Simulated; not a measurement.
## H_F in K2TiF6 (P-3m1), charge +1

Wanted: the geometry of H_F at charge +1 in K2TiF6 (P-3m1), and the states that it brings. We take a cell of 54 host atoms with 1 F taken out and 1 H put in.

Program: an electronic-structure code. Level of theory: plane-wave PAW DFT, PBEsol and r2SCAN; relaxation and single points of a defect supercell at fixed charge in a uniform background. Results are calculated unless marked as measured.

This is a report of a sequence of runs, with most program output left out.

## Step 1: The structure

The cell holds 54 atoms: 12 K, 6 Ti, 35 F and 1 H. Cell: a = 9.892 Å, b = 9.892 Å, c = 9.271 Å, α = 90.0°, β = 90.0°, γ = 120.0°. It derives from K2TiF6 (space group P-3m1). Nearest the centre at fractional (0.667, 0.490, 0.387): H15 at 0.00 Å, Ti36 at 1.87 Å, F50 at 2.60 Å, F48 at 2.60 Å, F17 at 2.69 Å, F12 at 2.69 Å, K6 at 2.81 Å, K1 at 2.88 Å. The cell carries charge +1.

Structure file:

```xyz
54
Lattice="8.5671 4.9462 0.0000 -8.5671 4.9462 0.0000 0.0000 0.0000 9.2708" Properties=species:S:1:pos:R:3 pbc="T T T"
K    -5.7114    3.2975    3.2439
K     0.0000    3.2975    3.2439
K     5.7114    3.2975    3.2439
K    -2.8557    1.6487    1.3915
K     2.8557    1.6487    1.3915
K     0.0000    6.5950    1.3915
Ti    0.0000    0.0000    0.0000
Ti   -2.8557    4.9462    0.0000
Ti    2.8557    4.9462    0.0000
F     1.3456    0.7769    3.5904
F    -1.5101    5.7231    3.5904
F     4.2013    5.7231    3.5904
F    -1.3456    0.7769    3.5904
F    -4.2013    5.7231    3.5904
H     1.5101    5.7231    3.5904
F    -2.8557    3.3924    3.5904
F     2.8557    3.3924    3.5904
F     0.0000    8.3386    3.5904
F     0.0000    1.5538    1.0450
F    -2.8557    6.5000    1.0450
F     2.8557    6.5000    1.0450
F    -4.2013    4.1693    1.0450
F     1.5101    4.1693    1.0450
F     7.2215    4.1693    1.0450
F    -7.2215    4.1693    1.0450
F    -1.5101    4.1693    1.0450
F     4.2013    4.1693    1.0450
K    -5.7114    3.2975    7.8793
K     0.0000    3.2975    7.8793
K     5.7114    3.2975    7.8793
K    -2.8557    1.6487    6.0269
K     2.8557    1.6487    6.0269
K     0.0000    6.5950    6.0269
Ti    0.0000    0.0000    4.6354
Ti   -2.8557    4.9462    4.6354
Ti    2.8557    4.9462    4.6354
F     1.3456    0.7769    8.2258
F    -1.5101    5.7231    8.2258
F     4.2013    5.7231    8.2258
F    -1.3456    0.7769    8.2258
F    -4.2013    5.7231    8.2258
F     1.5101    5.7231    8.2258
F    -2.8557    3.3924    8.2258
F     2.8557    3.3924    8.2258
F     0.0000    8.3386    8.2258
F     0.0000    1.5538    5.6804
F    -2.8557    6.5000    5.6804
F     2.8557    6.5000    5.6804
F    -4.2013    4.1693    5.6804
F     1.5101    4.1693    5.6804
F     7.2215    4.1693    5.6804
F    -7.2215    4.1693    5.6804
F    -1.5101    4.1693    5.6804
F     4.2013    4.1693    5.6804
```

Known beforehand: the electronic dielectric constant, (2.35, 2.35, 2.30), and the static one, (9.46, 9.46, 10.69), from a response run on this crystal (DFPT, PBEsol) at that run's own cell.

The cell's shortest repeat is 9.3 Å.

The total moment is held at 1 μB.

## Step 2: Relaxing the atoms, PBEsol

Random displacements of about 0.05 Å break the site symmetry at the start, so that the relaxation can reach a distorted minimum if there is one. Forces are taken at one point at (¼, ¼, ¼). The cell holds 1 electron fewer than the neutral one, with a uniform background that keeps it neutral on the whole. The electron count is odd, so at least one spin is unpaired; this run locks the moment at 1 μB.

File qp1_M1.relax/input.yaml:

```yaml
crystal:
  lattice:
    - [8.56710139, 4.94621829, 0.0]
    - [-8.56710139, 4.94621829, 0.0]
    - [0.0, 0.0, 4.63539788]
  atoms:
    - { symbol: K, position: [0.0, 0.66666667, 0.69981213] }
    - { symbol: K, position: [0.33333333, 0.33333333, 0.69981213] }
    - { symbol: K, position: [0.66666667, 0.0, 0.69981213] }
    - { symbol: K, position: [0.0, 0.33333333, 0.30018787] }
    - { symbol: K, position: [0.33333333, 0.0, 0.30018787] }
    - { symbol: K, position: [0.66666667, 0.66666667, 0.30018787] }
    - { symbol: Ti, position: [0.0, 0.0, 0.0] }
    - { symbol: Ti, position: [0.33333333, 0.66666667, 0.0] }
[... 15 atom lines left out ...]
    - { symbol: F, position: [0.84292877, 0.0, 0.22544587] }
    - { symbol: F, position: [0.0, 0.84292877, 0.22544587] }
    - { symbol: F, position: [0.33333333, 0.50959543, 0.22544587] }
    - { symbol: F, position: [0.66666667, 0.1762621, 0.22544587] }
  supercell: [1, 1, 2]
  defects: [{ substitution: { at: 14, symbol: H } }]
total_charge: 1
basis:
  ecutwfc: 420
  xc_grid: 2
hamiltonian:
  xc: pbesol
kpoints:
  mp_grid: { grid: [1, 1, 1], shift: [0.25, 0.25, 0.25] }
magnetization:
  spin_polarized: true
  initial_magnetization: 1
  spin_locking: { lock_magnetization: hard }
scf:
  occupations: { method: fixed }
  max_iter: 60
output:
  forces: true
  charged_corrections: { epsilon: [2.35, 2.35, 2.3], static_epsilon: [9.46, 9.46, 10.69] }
relax:
  f_tol: 0.02
  max_steps: 80
  random_displacement: { amplitude: 0.05, seed: 6687 }
checkpoint:
  write: "../qp1_M1.relax.run"
  compress: false
  write_wavefunctions: true
  write_every: 100000
```

Started as:

```sh
$ dft run input.yaml --threads 4 --pin off --max-ram 7536MiB --backend cpu --events-out ev --progress --plain --runs-dir out
```

The job ended after 11 min (4 threads of Arm Neoverse V2, shared host; peak memory 2.4 GiB; 44 min of CPU time).

The steps of the relaxation (22 of 31):

```
step  energy less that of the first step (eV)  largest force component (eV/Å)
   1                                   0.0000                          4.1144
   2                                  -1.2778                          2.1849
   4                                  -1.7622                          0.1781
   5                                  -1.7868                          0.0918
   7                                  -1.8298                          0.1462
   8                                  -1.8467                          0.1451
  10                                  -1.7356                          1.0516
  11                                  -1.8581                          0.0674
  12                                  -1.8595                          0.0394
  14                                  -1.8743                          0.3848
  15                                  -1.9002                          0.3846
  17                                  -1.9985                          0.2984
  18                                  -2.0318                          1.2034
  20                                  -2.1326                          0.3464
  21                                  -2.1962                          0.3950
  22                                  -2.3231                          0.6752
  24                                  -2.6687                          0.5589
  25                                  -2.8278                          0.2838
  27                                  -2.8489                          0.1471
  28                                  -2.8595                          0.0623
  30                                  -2.8606                          0.0149
  31                                  -2.8606                          0.0149
```

Relaxation steps 10, 19 were tried and not accepted.

The atoms that moved most (Å, from the sites as typed, ahead of the random displacement, the mean shift of all atoms taken out):

```
atom      dx      dy      dz  length
 H15   0.892  -1.751  -1.111   2.257
 F23   0.234   0.159   0.495   0.570
 F50  -0.236   0.258  -0.396   0.528
 F39  -0.176  -0.055  -0.280   0.335
 F48  -0.250   0.200   0.014   0.320
 F42  -0.191  -0.128   0.217   0.316
Ti36   0.097   0.132   0.237   0.289
 F54  -0.044  -0.278  -0.057   0.287
```

The largest force component ends at 0.0149 eV/Å, within the tolerance of 0.02 eV/Å. The energy fell by 2.86 eV, counted from the randomly displaced start.

Neighbours of H15 at the end:

```
atom  distance (Å)
 F17         1.093
 F23         1.201
 F27         2.462
Ti36         2.694
 Ti9         2.763
  K5         2.780
 F12         2.804
  K2         2.839
```

Among the atoms that came to bonding distance: F17–H15 1.09 Å (from 2.69); F23–H15 1.20 Å (from 2.98).

## Step 3: Single point

Defect states can disperse in a cell of this size, so the energy is taken again at a 2×2×2 shifted mesh, on the relaxed structure. This run also reports how far each state near the gap is spread, and the spin density at the nuclei.

The sampling is now a 2×2×2 shifted mesh.

File qp1_M1.point/input.yaml:

```yaml
crystal:
  checkpoint: "../qp1_M1.relax.run"
  host: checkpoint
total_charge: 1
basis:
  ecutwfc: 420
  xc_grid: 2
hamiltonian:
  xc: pbesol
kpoints:
  mp_grid: { grid: [2, 2, 2], shift: [0.5, 0.5, 0.5] }
magnetization:
  spin_polarized: true
  initial_magnetization: 1
  spin_locking: { lock_magnetization: hard }
scf:
  occupations: { method: fermi_dirac, width: 0.01 }
  max_iter: 60
output:
  forces: true
  eigenvalues: true
  charged_corrections:
    epsilon: [2.35, 2.35, 2.3]
    static_epsilon: [9.46, 9.46, 10.69]
    defect_position: [0.666667, 0.490405, 0.387277]
  eigenstates: { localisation: true }
  populations: true
  efg: {}
  band_densities: [{ bands: [v1, v1] }, { bands: [c1, c1] }]
  write_density: true
  write_potential: true
  volumetric_format: npy
  elf: true
checkpoint:
  read: "../qp1_M1.relax.run"
  write: "../qp1_M1.point.run"
  compress: false
  write_wavefunctions: false
  write_every: 100000
```

The job ended after 2.3 min (4 threads; peak memory 4.2 GiB).

Under PBEsol at a 2×2×2 shifted mesh the largest force component on this structure is 0.02 eV/Å.

From eigenstates.tsv, first k-point; energies on the run's zero. The participation number counts the atoms that a state is spread over, of 54; bands count from 0.

```csv
spin,band,energy (eV),occupation,participation,largest share on,share
down,206,1.519,1.00,21.6,F37,0.07
down,207,1.528,1.00,20.7,F20,0.07
down,208,1.551,1.00,20.0,F45,0.08
down,209,1.561,1.00,20.1,F24,0.08
down,210,1.577,1.00,19.3,F47,0.10
down,211,1.624,1.00,21.2,F53,0.08
down,212,6.674,0.00,3.2,Ti9,0.53
down,213,6.685,0.00,4.6,Ti8,0.36
down,214,6.698,0.00,6.2,Ti8,0.24
down,215,6.710,0.00,6.0,Ti34,0.31
down,216,6.717,0.00,5.5,Ti34,0.36
up,207,1.528,1.00,20.7,F20,0.07
up,208,1.551,1.00,20.0,F45,0.08
up,209,1.561,1.00,20.1,F24,0.08
up,210,1.577,1.00,19.3,F47,0.10
up,211,1.624,1.00,21.2,F53,0.08
up,212,6.441,0.99,2.5,Ti36,0.62
up,213,6.538,0.01,2.1,Ti9,0.67
up,214,6.564,0.00,2.0,Ti9,0.70
up,215,6.669,0.00,5.0,Ti9,0.33
up,216,6.696,0.00,6.3,Ti34,0.28
up,217,6.702,0.00,6.6,Ti34,0.24
```

Under PBEsol at the first k-point of a 2×2×2 shifted mesh, the highest filled state is spin up, spread over 2 of 54 atoms, and the lowest empty one, 0.10 eV above it, is spin up, spread over 2 of 54 atoms.

Löwdin populations of the atoms near the centre, and their excess over far atoms of the same element, which can also hold differences between inequivalent host sites (the log counts sites from 0):

```csv
atom,distance from the centre (Å),electrons,excess
Ti36,2.03,10.605,0.157
F50,2.15,7.489,-0.005
H15,2.25,0.576,-
F23,2.49,7.485,-0.009
F12,2.53,7.484,-0.010
F48,2.57,7.492,-0.002
F17,2.58,7.463,-0.031
F11,2.96,7.500,0.006
```

The largest moments in the atoms' spheres: Ti36 0.48, Ti9 0.13, F54 0.02, F12 -0.01, F50 0.00, F17 0.00 μB.

Isotropic hyperfine couplings from the contact spin densities (Fermi contact term with core polarisation, no dipolar part), the largest:

```
atom  isotope  distance from the centre (Å)  contact spin density (e/Å³)  A (MHz)
 F17      19F                          2.58                       0.0854     53.2
 F54      19F                          3.80                       0.0434     27.1
Ti36     47Ti                          2.03                        0.550    -20.6
 F39      19F                          5.03                       0.0165     10.3
 F48      19F                          2.57                      -0.0117     -7.3
 Ti9     47Ti                          3.94                       -0.179      6.7
 F23      19F                          2.49                       0.0103      6.4
 F18      19F                          2.96                      0.00422      2.6
 F44      19F                          5.16                      0.00391      2.4
 F42      19F                          4.42                      0.00332      2.1
```

Spin density in the bc plane at fractional x = 0.667, through the centre, with atoms of K and Ti and F within 0.45 Å of it.

Values in e/Å³, 13 rows by 16 columns, each cell a mean:
```
0.00 0.00 0.00 0.00 0.03 0.10 0.01 0.00 0.00 0.00 0.00 0.00 0.00 0.00 0.00 0.00
0.00 0.00 0.00 0.00 0.01 0.02 0.00 0.00 0.00 0.00 0.00 0.00 0.00 0.00 0.00 0.00
0.00 0.00 0.00 0.00 0.00 0.00 0.00 0.00 0.00 0.00 0.00 0.00 0.00 0.00 0.00 0.00
0.00 0.00 0.00 0.00 0.00 0.01 0.00 0.00 0.00 0.00 0.00 0.00 0.00 0.00 0.00 0.00
0.00 0.00 0.03 0.02 0.03 0.05 0.00 0.00 0.00 0.00 0.00 0.00 0.00 0.00 0.00 0.00
0.00 0.00 0.00 0.00 0.09 0.28 0.08 0.00 0.00 0.00 0.00 0.00 0.00 0.00 0.00 0.00
0.00 0.00 0.00 0.01 0.13 0.46 0.17 0.01 0.00 0.00 0.00 0.00 0.00 0.00 0.00 0.00
0.00 0.00 0.00 0.00 0.01 0.12 0.10 0.02 0.00 0.00 0.00 0.00 0.00 0.00 0.00 0.00
0.00 0.00 0.00 0.00 0.00 0.01 0.01 0.01 0.00 0.00 0.00 0.00 0.00 0.00 0.00 0.00
0.00 0.00 0.00 0.00 0.00 0.00 0.00 0.00 0.00 0.00 0.00 0.00 0.00 0.00 0.00 0.00
0.00 0.00 0.00 0.00 0.00 0.00 0.00 0.00 0.00 0.00 0.00 0.00 0.00 0.00 0.00 0.00
0.00 0.00 0.00 0.00 0.01 0.03 0.01 0.00 0.00 0.00 0.00 0.00 0.00 0.00 0.00 0.00
0.00 0.00 0.00 0.00 0.01 0.12 0.03 0.00 0.00 0.00 0.00 0.00 0.00 0.00 0.00 0.00
```
Columns run along b (9.9 Å), rows up along c (9.3 Å). Atoms in or near the plane, at fractional coordinates: K at (0.99, 0.35), K at (0.68, 0.14), Ti at (0.34, 0.00), F at (0.18, 0.10), K at (0.00, 0.85), K at (0.68, 0.66), Ti at (0.34, 0.53), F at (0.49, 0.91), F at (0.15, 0.61).

Valence density in the bc plane at fractional x = 0.667, through the centre, with atoms of K and Ti and F within 0.45 Å of it. It is the smooth field of the valence electrons, not physical close to the nuclei.

Ten steps, logarithmic in the rise over the least value, from '_' (0.00 × 1e0 e/Å³) to '@' (9.31 × 1e0 e/Å³), each cell a mean:
```
--::........::++%%@@@@**++**##++--..________________..::
**++--..__....--++##**==**@@@@%%==..______________::==**
%%##++::____..::::::::--++%%@@##==..____________..--**##
%%##++::____............--++**==::..____________..==**%%
##**==::______....______..::::::..........______..--++##
++==::..________________________..--======::______..--==
........::::..__________________::++####**==::______....
____::==++++--::..____________..--**%%%%##++::__________
__..--**%%%%**--::--::......__..--**##%%##++::__________
__..--##@@@@**==**##**==::......::==****++--..__________
____::++##**++**%%@@%%**--....____::----::..____________
____..::------**%%@@@@**::..__________..________________
--::........::==##%%##++::__________________________::--
**++--..____..::--====::..________________________::==**
%%##==::____....::......________________________..==**##
%%##++::____........____________________________..==##%%
##**==..______....______________________________..--**##
++==::..__________________________..::::::..______..--++
........::::....____......______::==++**++--..______....
____..--++++==::......::....__..--**##%%##++::__________
____::**%%@@##==::..::::....__..==**%%%%##++::__________
__..--**@@@@##==--==--::....__..--++######++::__________
____::++####**++##%%##++::........--++++==::..__________
____..::--==--**@@@@@@##------::......::..______________
```
Columns run along b (9.9 Å), rows up along c (9.3 Å). Atoms in or near the plane, at fractional coordinates: K at (0.99, 0.35), K at (0.68, 0.14), Ti at (0.34, 0.00), F at (0.18, 0.10), K at (0.00, 0.85), K at (0.68, 0.66), Ti at (0.34, 0.53), F at (0.49, 0.91), F at (0.15, 0.61).

Electrostatic potential energy in the bc plane at fractional x = 0.667, through the centre, with atoms of K and Ti and F within 0.45 Å of it. With pseudopotentials it is smooth inside the atoms' cores, unlike the true potential.

Ten even steps from '0' (-39 eV) to '9' (10 eV), each cell a mean:
```
8899997410036547999999999988
3579998632355003899999999864
0158999877786103999999999730
0058999999999768999999999720
0268999999999999999999999841
6789999999999999986678999986
8999999999999999852136899999
9999779998999999730004899999
9995116876789999730015899999
9995004632368999864347999999
9998446410137999988789999999
9999987410137899999999999999
8899998522257999999999999988
3589999866678999999999999864
0268999988899999999999999730
0158999999999999999999999620
1378999999999999999999999741
5789999999999999988889999876
8999999999999999874457999998
9999779999999999740015899999
9996114888899999730004899999
9995002765678999841026899999
9998335521247999976568999999
9999987300026899998899999999
```
Columns run along b (9.9 Å; values clipped at the 3rd and 97th percentile), rows up along c (9.3 Å). Atoms in or near the plane, at fractional coordinates: K at (0.99, 0.35), K at (0.68, 0.14), Ti at (0.34, 0.00), F at (0.18, 0.10), K at (0.00, 0.85), K at (0.68, 0.66), Ti at (0.34, 0.53), F at (0.49, 0.91), F at (0.15, 0.61).

## Step 4: Single point, r2SCAN

r2SCAN on the same structure is run to see how far the result rests on the functional, though not on the errors that semilocal functionals share; the sampling changes too, to one point at (¼, ¼, ¼), so differences hold both changes.

The sampling is now one point at (¼, ¼, ¼).

File qp1_M1.r2scan/input.yaml:

```yaml
crystal:
  checkpoint: "../qp1_M1.relax.run"
  host: checkpoint
total_charge: 1
basis:
  ecutwfc: 500
  xc_grid: 2
hamiltonian:
  xc: r2scan
kpoints:
  mp_grid: { grid: [1, 1, 1], shift: [0.25, 0.25, 0.25] }
magnetization:
  spin_polarized: true
  initial_magnetization: 1
  spin_locking: { lock_magnetization: hard }
scf:
  occupations: { method: fermi_dirac, width: 0.01 }
  max_iter: 60
output:
  forces: true
  eigenvalues: true
  charged_corrections:
    epsilon: [2.35, 2.35, 2.3]
    static_epsilon: [9.46, 9.46, 10.69]
    defect_position: [0.666667, 0.490405, 0.387277]
checkpoint:
  write: "../qp1_M1.r2scan.run"
  compress: false
  write_wavefunctions: false
  write_every: 100000
```

It took 1.7 min on 4 threads; peak memory 3.1 GiB; 6.8 min of CPU time.

Under r2SCAN at one point at (¼, ¼, ¼) the largest force component on this structure is 0.39 eV/Å, so it isn't at rest in these settings. Filled and empty levels lie 0.10 eV apart, against 0.10 eV under PBEsol at the same k-points.

The largest moments in the atoms' spheres: Ti36 0.54, Ti9 0.09, F54 0.02, F12 -0.01, F50 -0.01, F17 0.01 μB.

From the caveats of place-levels on the PBEsol run of this state at a 2×2×2 shifted mesh, each cut to its opening words:

- charge +1 (1 μB): how wide its charge is, is not read beside other atoms or cores, and a band state would take no correction
- charge +1 (1 μB): its alignment with the host at atomic sites is doubtful: the mean over the far sites moves by +0.0672 eV from their farther parts to their nearer, more than [...]
- charge +1 (1 μB): the far atoms show a dipole or second moment of the defect's charge, for which the correction takes or leaves out 0.126 eV: further moments aren't read, and [...]
- charge +1 (1 μB): its displacements don't fall off away from the defect: farther atoms stand 0.092 Å off the host's places

## Step 5: Summary of results

| Property | Result |
| --- | --- |
| charge | +1 |
| total moment | 1.00 μB, locked in the input |
| energy gained in the first finished relaxation of this state as set up | 2.86 eV, from the randomly displaced start |
| largest displacement from the ideal sites (PBEsol) | 2.26 Å |
| neighbours of H15 (PBEsol) | F 1.09, F 1.20, F 2.46, Ti 2.69, Ti 2.76, K 2.78, F 2.80, K 2.84 Å |
| correction by place-levels, image charge and alignment (PBEsol) | 0.15 eV |
| move of H15 off its site | 2.26 Å |
| highest filled state at the first k-point | spin up, spread over 2 of 54 atoms |
| lowest empty state at the first k-point | 0.10 eV above it, spin up, spread over 2 of 54 atoms |
| largest moment in an atom's sphere | 0.48 μB on Ti36 |
| largest contact hyperfine coupling | 53 MHz (19F, F17) |
| largest moment in an atom's sphere | 0.54 μB on Ti36 |

What this shows: At charge +1 the cell relaxes by 2.86 eV from its start (a figure that depends in part on that start) in its first finished relaxation; after the last one (PBEsol) atoms stand up to 2.26 Å from the ideal sites; at the first k-point the highest filled state is spread over 2 of 54 atoms and the lowest empty one lies 0.10 eV above it. place-levels (PBEsol) holds charge +1 at 1 μB, and puts (+1/0) at 3.23 eV above the valence top, with a gap of 5.01 eV. The energy fell by 2.861 eV from the randomly displaced start; against the sites as typed, H15 ends farthest off, by 2.26 Å, once the mean shift is taken out. H15 ends 2.25 Å from where it was put, so the defect's name tells the start alone. Keep in mind: PBEsol makes the gap too small and tends to spread out bound carriers.

[Logs are printed without paths, hosts, clocks, repeated set-up lines and the standing remarks that a program may print on its own settings, such as how far it seeks lower states.]

[Hosts, paths, dates, database ids (printed as entryN), source tags and the programs' standing remarks are cut or masked in the printed files.]

[A defect's name tells the site on which it was built; relaxed atoms can leave that site.]

[For some hosts the program warned that the k-mesh of the response run may be too coarse for force constants and the static dielectric constant; such warnings are not shown here.]
